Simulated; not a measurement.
**H_O (−1) in a 72-atom cell of SiO2 (P3_221)**

Wanted: the geometry of H_O at charge −1 in SiO2 (P3_221), and the states that it brings. We take a cell of 72 host atoms with 1 O taken out and 1 H put in.

Program: an electronic-structure code. Level of theory: plane-wave PAW DFT, PBEsol; relaxation and single points of a defect supercell at fixed charge in a uniform background. Results are calculated unless marked as measured.

### Step 1. Starting point

The cell holds 72 atoms: 24 Si, 47 O and 1 H. Cell: a = 9.896 Å, b = 9.896 Å, c = 10.882 Å, α = 90.0°, β = 90.0°, γ = 120.0°. It derives from SiO2 (space group P3_221). Nearest the centre at fractional (0.294, 0.427, 0.441): H5 at 0.00 Å, Si11 at 1.62 Å, Si21 at 1.62 Å, O17 at 2.63 Å, O7 at 2.64 Å, O25 at 2.64 Å, O27 at 2.65 Å, O4 at 2.67 Å. The cell carries charge −1.

Known beforehand: the electronic dielectric constant, (2.49, 2.49, 2.52), and the static one, (4.63, 4.63, 4.85), from a response run on this crystal (DFPT, PBEsol) at that run's own cell.

The cell's shortest repeat is 9.9 Å.

### Step 2. Geometry, PBEsol

Each atom starts 0.05 Å or so off its site in a random direction. Forces are taken at one point at (¼, ¼, ¼). The cell holds 1 electron more than the neutral one, with a uniform background that keeps it neutral on the whole.

The input, qm1.relax/input.yaml:

```yaml
crystal:
  lattice:
    - [9.89647401, 0.0, 0.0]
    - [-4.94823701, 8.5705979, 0.0]
    - [0.0, 0.0, 10.88248217]
  atoms:
    - { symbol: Si, position: [0.0, 0.23513139, 0.16666667] }
    - { symbol: Si, position: [0.26486861, 0.26486861, 0.0] }
    - { symbol: Si, position: [0.23513139, 0.0, 0.33333333] }
    - { symbol: O, position: [0.07267881, 0.36643258, 0.27399048] }
    - { symbol: H, position: [0.29375378, 0.42732119, 0.44065715] }
    - { symbol: O, position: [0.13356742, 0.20624622, 0.10732382] }
    - { symbol: O, position: [0.20624622, 0.13356742, 0.39267618] }
    - { symbol: O, position: [0.42732119, 0.29375378, 0.05934285] }
    - { symbol: O, position: [0.36643258, 0.07267881, 0.22600952] }
    - { symbol: Si, position: [0.0, 0.23513139, 0.66666667] }
    - { symbol: Si, position: [0.26486861, 0.26486861, 0.5] }
    - { symbol: Si, position: [0.23513139, 0.0, 0.83333333] }
    - { symbol: O, position: [0.07267881, 0.36643258, 0.77399048] }
    - { symbol: O, position: [0.29375378, 0.42732119, 0.94065715] }
    - { symbol: O, position: [0.13356742, 0.20624622, 0.60732382] }
    - { symbol: O, position: [0.20624622, 0.13356742, 0.89267618] }
    - { symbol: O, position: [0.42732119, 0.29375378, 0.55934285] }
    - { symbol: O, position: [0.36643258, 0.07267881, 0.72600952] }
    - { symbol: Si, position: [0.0, 0.73513139, 0.16666667] }
    - { symbol: Si, position: [0.26486861, 0.76486861, 0.0] }
    - { symbol: Si, position: [0.23513139, 0.5, 0.33333333] }
    - { symbol: O, position: [0.07267881, 0.86643258, 0.27399048] }
    - { symbol: O, position: [0.29375378, 0.92732119, 0.44065715] }
    - { symbol: O, position: [0.13356742, 0.70624622, 0.10732382] }
    - { symbol: O, position: [0.20624622, 0.63356742, 0.39267618] }
    - { symbol: O, position: [0.42732119, 0.79375378, 0.05934285] }
    - { symbol: O, position: [0.36643258, 0.57267881, 0.22600952] }
    - { symbol: Si, position: [0.0, 0.73513139, 0.66666667] }
    - { symbol: Si, position: [0.26486861, 0.76486861, 0.5] }
    - { symbol: Si, position: [0.23513139, 0.5, 0.83333333] }
    - { symbol: O, position: [0.07267881, 0.86643258, 0.77399048] }
    - { symbol: O, position: [0.29375378, 0.92732119, 0.94065715] }
    - { symbol: O, position: [0.13356742, 0.70624622, 0.60732382] }
    - { symbol: O, position: [0.20624622, 0.63356742, 0.89267618] }
    - { symbol: O, position: [0.42732119, 0.79375378, 0.55934285] }
    - { symbol: O, position: [0.36643258, 0.57267881, 0.72600952] }
    - { symbol: Si, position: [0.5, 0.23513139, 0.16666667] }
    - { symbol: Si, position: [0.76486861, 0.26486861, 0.0] }
    - { symbol: Si, position: [0.73513139, 0.0, 0.33333333] }
    - { symbol: O, position: [0.57267881, 0.36643258, 0.27399048] }
    - { symbol: O, position: [0.79375378, 0.42732119, 0.44065715] }
    - { symbol: O, position: [0.63356742, 0.20624622, 0.10732382] }
    - { symbol: O, position: [0.70624622, 0.13356742, 0.39267618] }
    - { symbol: O, position: [0.92732119, 0.29375378, 0.05934285] }
    - { symbol: O, position: [0.86643258, 0.07267881, 0.22600952] }
    - { symbol: Si, position: [0.5, 0.23513139, 0.66666667] }
    - { symbol: Si, position: [0.76486861, 0.26486861, 0.5] }
    - { symbol: Si, position: [0.73513139, 0.0, 0.83333333] }
    - { symbol: O, position: [0.57267881, 0.36643258, 0.77399048] }
    - { symbol: O, position: [0.79375378, 0.42732119, 0.94065715] }
    - { symbol: O, position: [0.63356742, 0.20624622, 0.60732382] }
    - { symbol: O, position: [0.70624622, 0.13356742, 0.89267618] }
    - { symbol: O, position: [0.92732119, 0.29375378, 0.55934285] }
    - { symbol: O, position: [0.86643258, 0.07267881, 0.72600952] }
    - { symbol: Si, position: [0.5, 0.73513139, 0.16666667] }
    - { symbol: Si, position: [0.76486861, 0.76486861, 0.0] }
    - { symbol: Si, position: [0.73513139, 0.5, 0.33333333] }
    - { symbol: O, position: [0.57267881, 0.86643258, 0.27399048] }
    - { symbol: O, position: [0.79375378, 0.92732119, 0.44065715] }
    - { symbol: O, position: [0.63356742, 0.70624622, 0.10732382] }
    - { symbol: O, position: [0.70624622, 0.63356742, 0.39267618] }
    - { symbol: O, position: [0.92732119, 0.79375378, 0.05934285] }
    - { symbol: O, position: [0.86643258, 0.57267881, 0.22600952] }
    - { symbol: Si, position: [0.5, 0.73513139, 0.66666667] }
    - { symbol: Si, position: [0.76486861, 0.76486861, 0.5] }
    - { symbol: Si, position: [0.73513139, 0.5, 0.83333333] }
    - { symbol: O, position: [0.57267881, 0.86643258, 0.77399048] }
    - { symbol: O, position: [0.79375378, 0.92732119, 0.94065715] }
    - { symbol: O, position: [0.63356742, 0.70624622, 0.60732382] }
    - { symbol: O, position: [0.70624622, 0.63356742, 0.89267618] }
    - { symbol: O, position: [0.92732119, 0.79375378, 0.55934285] }
    - { symbol: O, position: [0.86643258, 0.57267881, 0.72600952] }
  host:
    repeats: [2, 2, 2]
    atoms:
      - { symbol: Si, position: [0.0, 0.47026278, 0.33333333] }
      - { symbol: Si, position: [0.52973722, 0.52973722, 0.0] }
      # ... 7 more atoms of the perfect host
total_charge: -1
basis:
  ecutwfc: 420
  xc_grid: 2
hamiltonian:
  xc: pbesol
  pseudopotentials: { kind: paw, paw: { folder: soft_1 }, xc_functional: pbe }
kpoints:
  mp_grid: { grid: [1, 1, 1], shift: [0.25, 0.25, 0.25] }
scf:
  occupations: { method: fixed }
  max_iter: 60
output:
  forces: true
  charged_corrections:
    epsilon: [2.49, 2.49, 2.52]
    static_epsilon: [4.63, 4.63, 4.85]
    defect_position: [0.293754, 0.427321, 0.440657]
relax:
  f_tol: 0.02
  max_steps: 80
  random_displacement: { amplitude: 0.05, seed: 2069 }
checkpoint:
  write: "../qm1.relax.run"
  compress: false
  write_wavefunctions: true
  write_every: 100000
```

Run with:

```bash
$ dft run input.yaml --threads 4 --pin off --max-ram 7536MiB --backend cpu --events-out ev --progress --plain --runs-dir out
```

Numbers of over 12 decimals in the logs are rounded to 6 here.

Log:

```text
[... repeated set-up lines and file paths are left out, and long positions are rounded to six places ...]
Engine: dft, aarch64-unknown-linux-gnu
Pseudopotentials: kind: paw
Pseudopotential: Si, paw, valence charge 4, recommended cutoff 420 eV (normal), soft_1/Si.paw
Pseudopotential: O, paw, valence charge 6, recommended cutoff 420 eV (normal), soft_1/O.paw
Pseudopotential: H, paw, valence charge 1, recommended cutoff 420 eV (normal), soft_1/H.paw
Functional definition: PBEsol
  exchange = pbesol_x
  correlation = pbesol_c
Crystal: 72 atoms, lattice volume = 923.038 Å³
Basis set: ecut = 420 eV, 18049 PW (Γ), exchange–correlation on 144×144×150 points (8 copies of the dense FFT grid, shifted against one another)
Bands: 262, of which v1, the nominal top of the filled ones, is band 190 counted from 1 (189 counted from 0)
Symmetry: 1 space group operations
k-points: 1
Non-local potential: Si, projectors of the file, l = 0: 2, l = 1: 2, l = 2: 1
Non-local potential: O, projectors of the file, l = 0: 2, l = 1: 2, l = 2: 1
Non-local potential: H, projectors of the file, l = 0: 2, l = 1: 1
PAW form: soft (Blöchl's): semilocal exchange-correlation on the pseudo side does not see the compensation charge
PAW frozen core: Si, regenerated for the run's functional, and the local potential with it (the file was generated under x = pbe(κ = 0.804, μ = 0.219515), c = pbe(β = 0.066725))
PAW frozen core: O, regenerated for the run's functional, and the local potential with it (the file was generated under x = pbe(κ = 0.804, μ = 0.219515), c = pbe(β = 0.066725))
PAW one-centre angular grid: Si, 110 points (default); XC on 64 Gauss nodes
PAW one-centre angular grid: O, 110 points (default); XC on 64 Gauss nodes
PAW one-centre angular grid: H, 110 points (default); XC on 64 Gauss nodes
Initial density: superposition of atomic densities (chi_scale 0.1, normalization cell, long waves kept (reshape's long-wave potential 0.26 eV rms))
Initial wavefunctions: pseudopotential atomic-orbital guess
Functional: x = pbesol(κ = 0.804, μ = 0.123457), c = pbesol(β = 0.046)
SCF iter   1: F=—  HF=-41391.218837 eV  |F-HF|=—  |Δ(HF+E_count)|=         —  Δρ=1.16e-1  dr2=1.18e2  ethr=3.10e-3  ⟨swp⟩=5.0  Hψ=861  notcnv=0  defer=69
preconditioner: auto → Resta (q_TF=auto, 2.353 Å⁻¹)  ε∞=2.9  [insulator: Δε(μ)=2.340 eV  Ē_g=16.821 eV  n_scr=212 (ndim 8)  ℏωp=23.1 eV  f_vac=0.005  ε∞_Penn≈2.9]
SCF iter   2: F=—  HF=-41359.535432 eV  |F-HF|=—  |Δ(HF+E_count)|=    3.17e1  Δρ=4.19e-2  dr2=8.69e0  ethr=3.10e-3  ⟨swp⟩=3.0  Hψ=615  notcnv=0  defer=69
SCF iter   3: F=—  HF=-41358.133006 eV  |F-HF|=—  |Δ(HF+E_count)|=    1.40e0  Δρ=1.90e-2  dr2=2.08e0  ethr=2.29e-3  ⟨swp⟩=3.0  Hψ=572  notcnv=0  defer=68
SCF iter   4: F=—  HF=-41358.051601 eV  |F-HF|=—  |Δ(HF+E_count)|=   8.14e-2  Δρ=4.50e-3  dr2=5.49e-1  ethr=5.47e-4  ⟨swp⟩=4.0  Hψ=416  notcnv=0  defer=70
SCF iter   5: F=—  HF=-41358.409175 eV  |F-HF|=—  |Δ(HF+E_count)|=   3.58e-1  Δρ=6.96e-3  dr2=1.20e0  ethr=1.45e-4  ⟨swp⟩=5.0  Hψ=350  notcnv=0  defer=70
SCF iter   6: F=—  HF=-41358.244474 eV  |F-HF|=—  |Δ(HF+E_count)|=   1.65e-1  Δρ=4.53e-3  dr2=6.42e-1  ethr=1.45e-4  ⟨swp⟩=3.0  Hψ=279  notcnv=0  defer=70
SCF iter   7: F=—  HF=-41358.125754 eV  |F-HF|=—  |Δ(HF+E_count)|=   1.19e-1  Δρ=2.55e-3  dr2=1.95e-1  ethr=1.45e-4  ⟨swp⟩=3.0  Hψ=200  notcnv=0  defer=70
SCF iter   8: F=—  HF=-41358.089908 eV  |F-HF|=—  |Δ(HF+E_count)|=   3.58e-2  Δρ=8.44e-4  dr2=1.58e-2  ethr=5.12e-5  ⟨swp⟩=2.0  Hψ=280  notcnv=0  defer=70
SCF iter   9: F=—  HF=-41358.088271 eV  |F-HF|=—  |Δ(HF+E_count)|=   1.64e-3  Δρ=3.65e-4  dr2=4.25e-3  ethr=4.17e-6  ⟨swp⟩=2.0  Hψ=330  notcnv=0  defer=70
SCF iter  10: F=—  HF=-41358.086817 eV  |F-HF|=—  |Δ(HF+E_count)|=   1.45e-3  Δρ=1.30e-4  dr2=3.63e-4  ethr=1.12e-6  ⟨swp⟩=3.0  Hψ=361  notcnv=0  defer=70
SCF iter  11: F=—  HF=-41358.086772 eV  |F-HF|=—  |Δ(HF+E_count)|=   4.47e-5  Δρ=3.96e-5  dr2=1.89e-5  ethr=9.56e-8  ⟨swp⟩=2.0  Hψ=331  notcnv=0  defer=70
SCF iter  12: F=—  HF=-41358.086771 eV  |F-HF|=—  |Δ(HF+E_count)|=   5.12e-7  Δρ=2.06e-5  dr2=1.00e-5  ethr=2.63e-9  ⟨swp⟩=6.0  Hψ=888  notcnv=0
SCF iter  13: F=-41358.086769 eV  HF=-41358.086771 eV  |F-HF|=1.19e-6  |Δ(HF+E_count)|=   7.47e-7  Δρ=7.30e-6  dr2=1.65e-6  ethr=2.63e-9  ⟨swp⟩=4.0  Hψ=706  notcnv=0
SCF 1 converged in 13 iterations: F = -41358.086769 eV  dr2 = 1.65e-6
  greatest PAW one-centre occupation: 0.868 electrons in one spin orbital (limit 2), on the O atom at site 26 (counted from 0), in its partial waves of l = 0
relax step   1: F+E_penalty+E_count = -41358.08676933 eV  Δ(F+E_penalty+E_count) = +0.000e0 eV  max|allowed force component| = 3.657e0 eV/Å  Δτ_max = 0.0000 Å  (13 SCF iters, dr2 threshold 1.00e-5 eV, accepted)
[... the SCF cycles and remarks between the steps are left out from here to the last step ...]
relax step   2: F+E_penalty+E_count = -41360.48181022 eV  Δ(F+E_penalty+E_count) = -2.395e0 eV  max|allowed force component| = 2.329e0 eV/Å  Δτ_max = 0.1306 Å  (6 SCF iters, dr2 threshold 1.00e-4 eV, accepted)
relax step   3: F+E_penalty+E_count = -41362.27904043 eV  Δ(F+E_penalty+E_count) = -1.797e0 eV  max|allowed force component| = 6.880e-1 eV/Å  Δτ_max = 0.1945 Å  (7 SCF iters, dr2 threshold 1.00e-4 eV, accepted)
relax step   4: F+E_penalty+E_count = -41362.55345453 eV  Δ(F+E_penalty+E_count) = -2.744e-1 eV  max|allowed force component| = 5.776e-1 eV/Å  Δτ_max = 0.2000 Å  (6 SCF iters, dr2 threshold 4.13e-5 eV, accepted)
relax step   5: F+E_penalty+E_count = -41362.71496224 eV  Δ(F+E_penalty+E_count) = -1.615e-1 eV  max|allowed force component| = 4.847e-1 eV/Å  Δτ_max = 0.1458 Å  (6 SCF iters, dr2 threshold 2.91e-5 eV, accepted)
relax step   6: F+E_penalty+E_count = -41362.78384742 eV  Δ(F+E_penalty+E_count) = -6.889e-2 eV  max|allowed force component| = 3.620e-1 eV/Å  Δτ_max = 0.0703 Å  (5 SCF iters, dr2 threshold 1.00e-4 eV, accepted)
relax step   7: F+E_penalty+E_count = -41362.86758206 eV  Δ(F+E_penalty+E_count) = -8.373e-2 eV  max|allowed force component| = 5.190e-1 eV/Å  Δτ_max = 0.1950 Å  (5 SCF iters, dr2 threshold 7.31e-5 eV, accepted)
relax step   8: F+E_penalty+E_count = -41362.89627732 eV  Δ(F+E_penalty+E_count) = -2.870e-2 eV  max|allowed force component| = 3.668e-1 eV/Å  Δτ_max = 0.0436 Å  (5 SCF iters, dr2 threshold 1.00e-4 eV, accepted)
relax step   9: F+E_penalty+E_count = -41362.90860362 eV  Δ(F+E_penalty+E_count) = -1.233e-2 eV  max|allowed force component| = 2.519e-1 eV/Å  Δτ_max = 0.0693 Å  (5 SCF iters, dr2 threshold 6.72e-5 eV, accepted)
[...]
relax step  16: F+E_penalty+E_count = -41363.33789675 eV  Δ(F+E_penalty+E_count) = -1.847e-1 eV  max|allowed force component| = 1.069e0 eV/Å  Δτ_max = 0.1935 Å  (6 SCF iters, dr2 threshold 1.00e-4 eV, accepted)
relax step  17: F+E_penalty+E_count = -41363.56708177 eV  Δ(F+E_penalty+E_count) = -2.292e-1 eV  max|allowed force component| = 1.027e0 eV/Å  Δτ_max = 0.1977 Å  (6 SCF iters, dr2 threshold 1.00e-4 eV, accepted)
relax step  18: F+E_penalty+E_count = -41363.72452731 eV  Δ(F+E_penalty+E_count) = -1.574e-1 eV  max|allowed force component| = 8.158e-1 eV/Å  Δτ_max = 0.1916 Å  (6 SCF iters, dr2 threshold 1.00e-4 eV, accepted)
relax step  19: F+E_penalty+E_count = -41363.85556279 eV  Δ(F+E_penalty+E_count) = -1.310e-1 eV  max|allowed force component| = 5.188e-1 eV/Å  Δτ_max = 0.1933 Å  (6 SCF iters, dr2 threshold 1.00e-4 eV, accepted)
relax step  20: F+E_penalty+E_count = -41363.96298805 eV  Δ(F+E_penalty+E_count) = -1.074e-1 eV  max|allowed force component| = 3.347e-1 eV/Å  Δτ_max = 0.1946 Å  (5 SCF iters, dr2 threshold 1.00e-4 eV, accepted)
relax step  21: F+E_penalty+E_count = -41363.98818968 eV  Δ(F+E_penalty+E_count) = -2.520e-2 eV  max|allowed force component| = 5.685e-1 eV/Å  Δτ_max = 0.2000 Å  (6 SCF iters, dr2 threshold 4.53e-5 eV, accepted)
relax step  22: F+E_penalty+E_count = -41364.02173165 eV  Δ(F+E_penalty+E_count) = -3.354e-2 eV  max|allowed force component| = 1.486e-1 eV/Å  Δτ_max = 0.0644 Å  (5 SCF iters, dr2 threshold 1.00e-4 eV, accepted)
relax step  23: F+E_penalty+E_count = -41364.02411929 eV  Δ(F+E_penalty+E_count) = -2.388e-3 eV  max|allowed force component| = 1.049e-1 eV/Å  Δτ_max = 0.0300 Å  (5 SCF iters, dr2 threshold 1.51e-6 eV, accepted)
relax step  24: F+E_penalty+E_count = -41364.01596295 eV  Δ(F+E_penalty+E_count) = +8.156e-3 eV  max|allowed force component| = 2.796e-1 eV/Å  Δτ_max = 0.0766 Å  (8 SCF iters, dr2 threshold 7.52e-7 eV, rejected (line search))
relax step  25: F+E_penalty+E_count = -41364.02876583 eV  Δ(F+E_penalty+E_count) = -4.647e-3 eV  max|allowed force component| = 1.342e-1 eV/Å  Δτ_max = 0.0383 Å  (8 SCF iters, accepted)
relax step  26: F+E_penalty+E_count = -41364.03112888 eV  Δ(F+E_penalty+E_count) = -2.363e-3 eV  max|allowed force component| = 3.822e-2 eV/Å  Δτ_max = 0.0246 Å  (5 SCF iters, dr2 threshold 8.97e-6 eV, accepted)
relax step  27: F+E_penalty+E_count = -41364.03169326 eV  Δ(F+E_penalty+E_count) = -5.644e-4 eV  max|allowed force component| = 2.740e-2 eV/Å  Δτ_max = 0.0140 Å  (7 SCF iters, accepted)
SCF iter   1: F=—  HF=-41364.033307 eV  |F-HF|=—  |Δ(HF+E_count)|=         —  Δρ=4.32e-4  dr2=1.16e-3  ethr=2.65e-6  ⟨swp⟩=5.0  Hψ=523  notcnv=0  defer=70
SCF iter   2: F=—  HF=-41364.033029 eV  |F-HF|=—  |Δ(HF+E_count)|=   2.78e-4  Δρ=2.30e-4  dr2=3.31e-4  ethr=3.05e-7  ⟨swp⟩=2.0  Hψ=367  notcnv=0  defer=70
SCF iter   3: F=—  HF=-41364.032936 eV  |F-HF|=—  |Δ(HF+E_count)|=   9.27e-5  Δρ=6.96e-5  dr2=3.04e-5  ethr=8.71e-8  ⟨swp⟩=3.0  Hψ=346  notcnv=0  defer=65
SCF iter   4: F=—  HF=-41364.031939 eV  |F-HF|=—  |Δ(HF+E_count)|=   9.97e-4  Δρ=1.70e-5  dr2=1.66e-6  ethr=8.01e-9  ⟨swp⟩=2.0  Hψ=346  notcnv=0  defer=65
SCF iter   5: F=—  HF=-41364.031940 eV  |F-HF|=—  |Δ(HF+E_count)|=   3.80e-7  Δρ=6.40e-6  dr2=3.05e-7  ethr=4.36e-10  ⟨swp⟩=2.0  Hψ=346  notcnv=0  defer=65
SCF iter   6: F=-41364.031940 eV  HF=-41364.031940 eV  |F-HF|=1.16e-8  |Δ(HF+E_count)|=   3.02e-8  Δρ=2.59e-6  dr2=4.96e-8  ethr=2.63e-11  ⟨swp⟩=5.0  Hψ=920  notcnv=0
SCF 28 converged in 6 iterations: F = -41364.031940 eV  dr2 = 4.96e-8
relax step  28: F+E_penalty+E_count = -41364.03193967 eV  Δ(F+E_penalty+E_count) = -2.464e-4 eV  max|allowed force component| = 1.220e-2 eV/Å  Δτ_max = 0.0131 Å  (6 SCF iters, accepted)
NSCF: frozen V_eff on 1 k-points
the band table was solved once a step of the walk had ended and its energy, with any forces and stress, was formed, with the checks that follow a solve (1426 applications of the Hamiltonian). They found nothing against the state; [...]
SCF converged after 6 iterations
Free energy (F): -41364.031940 eV
Harris-Foulkes:  -41364.031940 eV  (|F-HF|=1.16e-8)
Internal energy: -41364.031940 eV  (E = F + TS)
E sigma→0 (E₀):  -41364.031940 eV
Fermi energy:    4.804730 eV
--- Per-component energies (eV) ---
  E_band       = -1702.517455
  E_kinetic    = 9142.450681
  E_local      = -23224.291634  (includes V_loc(G=0)·N_el)
  E_nonlocal   = 3009.726159
  E_hartree    = 8487.682502
  E_xc         = -4705.050143
  E_vxc        = -5463.513009  (∫ρ·V_xc dr)
  E_paw        = -19377.694335  (= ΣΔE_a)
  E_vpaw       = -2142.292143  (= ΣTr[D̂ρ^β])
  E_aug_tail   = 0.038161  (compensation charges beyond the density's cutoff)
  E_ewald      = -14699.309320
  E_core_change = 2.415989  (= ΣΔE_core)
  E_smearing   = -0.000000  (= −TS)
  E_closure    = 0.000000  (closes the sum)
  E_deformation_potential = -11.594174  (in the stress; not in F)
  Σ components = -41364.031940   (vs F -41364.031940, Δ=0.00e0)
--- Forces (eV/Å), atoms counted from 1 ---
  atom   1  Si     0.00348248    -0.00333802     0.00104534
  atom   2  Si    -0.00047515    -0.00188987     0.00206186
  [... 1 atom left out ...]
  atom   4  O      0.00105600     0.00122890     0.00384931
  atom   5  H      0.01051033     0.00218610    -0.00500440
  [... 1 atom left out ...]
  atom   7  O      0.00545256    -0.00452935    -0.00105931
  [... 3 atoms left out ...]
  atom  11  Si    -0.00385081     0.00092406    -0.00779342
  [... 3 atoms left out ...]
  atom  15  O     -0.00032284     0.00001986     0.00225807
  [... 1 atom left out ...]
  atom  17  O     -0.00503339     0.00396939    -0.00270144
  [... 3 atoms left out ...]
  atom  21  Si    -0.00530088    -0.00569340    -0.00912425
  [... 3 atoms left out ...]
  atom  25  O     -0.01001443     0.00386022     0.00003903
  [... 1 atom left out ...]
  atom  27  O      0.00525431     0.00004770     0.01220380
  [... 8 atoms left out ...]
  atom  36  O     -0.00177975    -0.00506550     0.00262742
  [... 36 atoms left out ...]
  max |Σ_I F_I| component: 3.42e-5 eV/Å
--- Charged-cell corrections in eV (Makov–Payne, q = -1.000 e, ε = [4.630, 4.630, 4.850]) ---
  F (periodic)     = -41364.031940  (uncorrected; the corrections below are reported, never added to it)
  E_corr1          = +0.446651  (monopole, q²α_M/2ε̄L, of the cell on which ε is isotropic)
  F Makov-Payne    = -41363.585288  (F + E_corr1; no measured alignment; for a localised charge, not one spread in a band: unchecked)
  no potential alignment in this run, which stands beside a crystal: run the host's input off dft write-host-input, and read the two finished runs by dft place-levels (neither reads a slab, a wire or a sheet, whose cell leaves a vacuum)
--- Band table (eV) ---
  k-point 0: bands = ["-16.9643", "-16.8372", "-16.7739", "-16.7419", [... 254 left out ...] "13.8479", "13.8955", "13.9516", "13.9822"]
--- Relaxed structure (28 steps of the walk, 27 accepted, 0 SCFs on fresh bases) ---
  F+E_penalty+E_count = -41364.03193967 eV   max|allowed force component| = 1.220e-2 eV/Å
  atoms:
    - { symbol: Si, position: [0.010429, 0.247176, 0.178800] }
    - { symbol: Si, position: [0.261836, 0.262885, 0.000570] }
    [... 1 atom left out ...]
    - { symbol: O, position: [0.094695, 0.361906, 0.291283] }
    - { symbol: H, position: [0.433454, 0.597946, 0.424293] }
    [... 1 atom left out ...]
    - { symbol: O, position: [0.203327, 0.118162, 0.396382] }
    [... 3 atoms left out ...]
    - { symbol: Si, position: [0.255108, 0.275377, 0.480688] }
    [... 3 atoms left out ...]
    - { symbol: O, position: [0.124283, 0.210305, 0.593809] }
    [... 1 atom left out ...]
    - { symbol: O, position: [0.416202, 0.307491, 0.555758] }
    [... 3 atoms left out ...]
    - { symbol: Si, position: [0.275078, 0.494282, 0.361061] }
    [... 3 atoms left out ...]
    - { symbol: O, position: [0.197299, 0.598525, 0.420107] }
    [... 1 atom left out ...]
    - { symbol: O, position: [0.357712, 0.562046, 0.219513] }
    [... 8 atoms left out ...]
    - { symbol: O, position: [0.369561, 0.574470, 0.723977] }
    [... 36 atoms left out ...]
```

The job ended after 4.6 min (4 threads of Arm Neoverse V1, shared host; peak memory 1.6 GiB; 17 min of CPU time).

[end of part 1 of 2]

[Logs are printed without paths, hosts, clocks, repeated set-up lines and the standing remarks that a program may print on its own settings, such as how far it seeks lower states.]

[Hosts, paths, dates, database ids (printed as entryN), source tags and the programs' standing remarks are cut or masked in the printed files.]

[A defect's name tells the site on which it was built; relaxed atoms can leave that site.]

[For some hosts the program warned that the k-mesh of the response run may be too coarse for force constants and the static dielectric constant; such warnings are not shown here.]
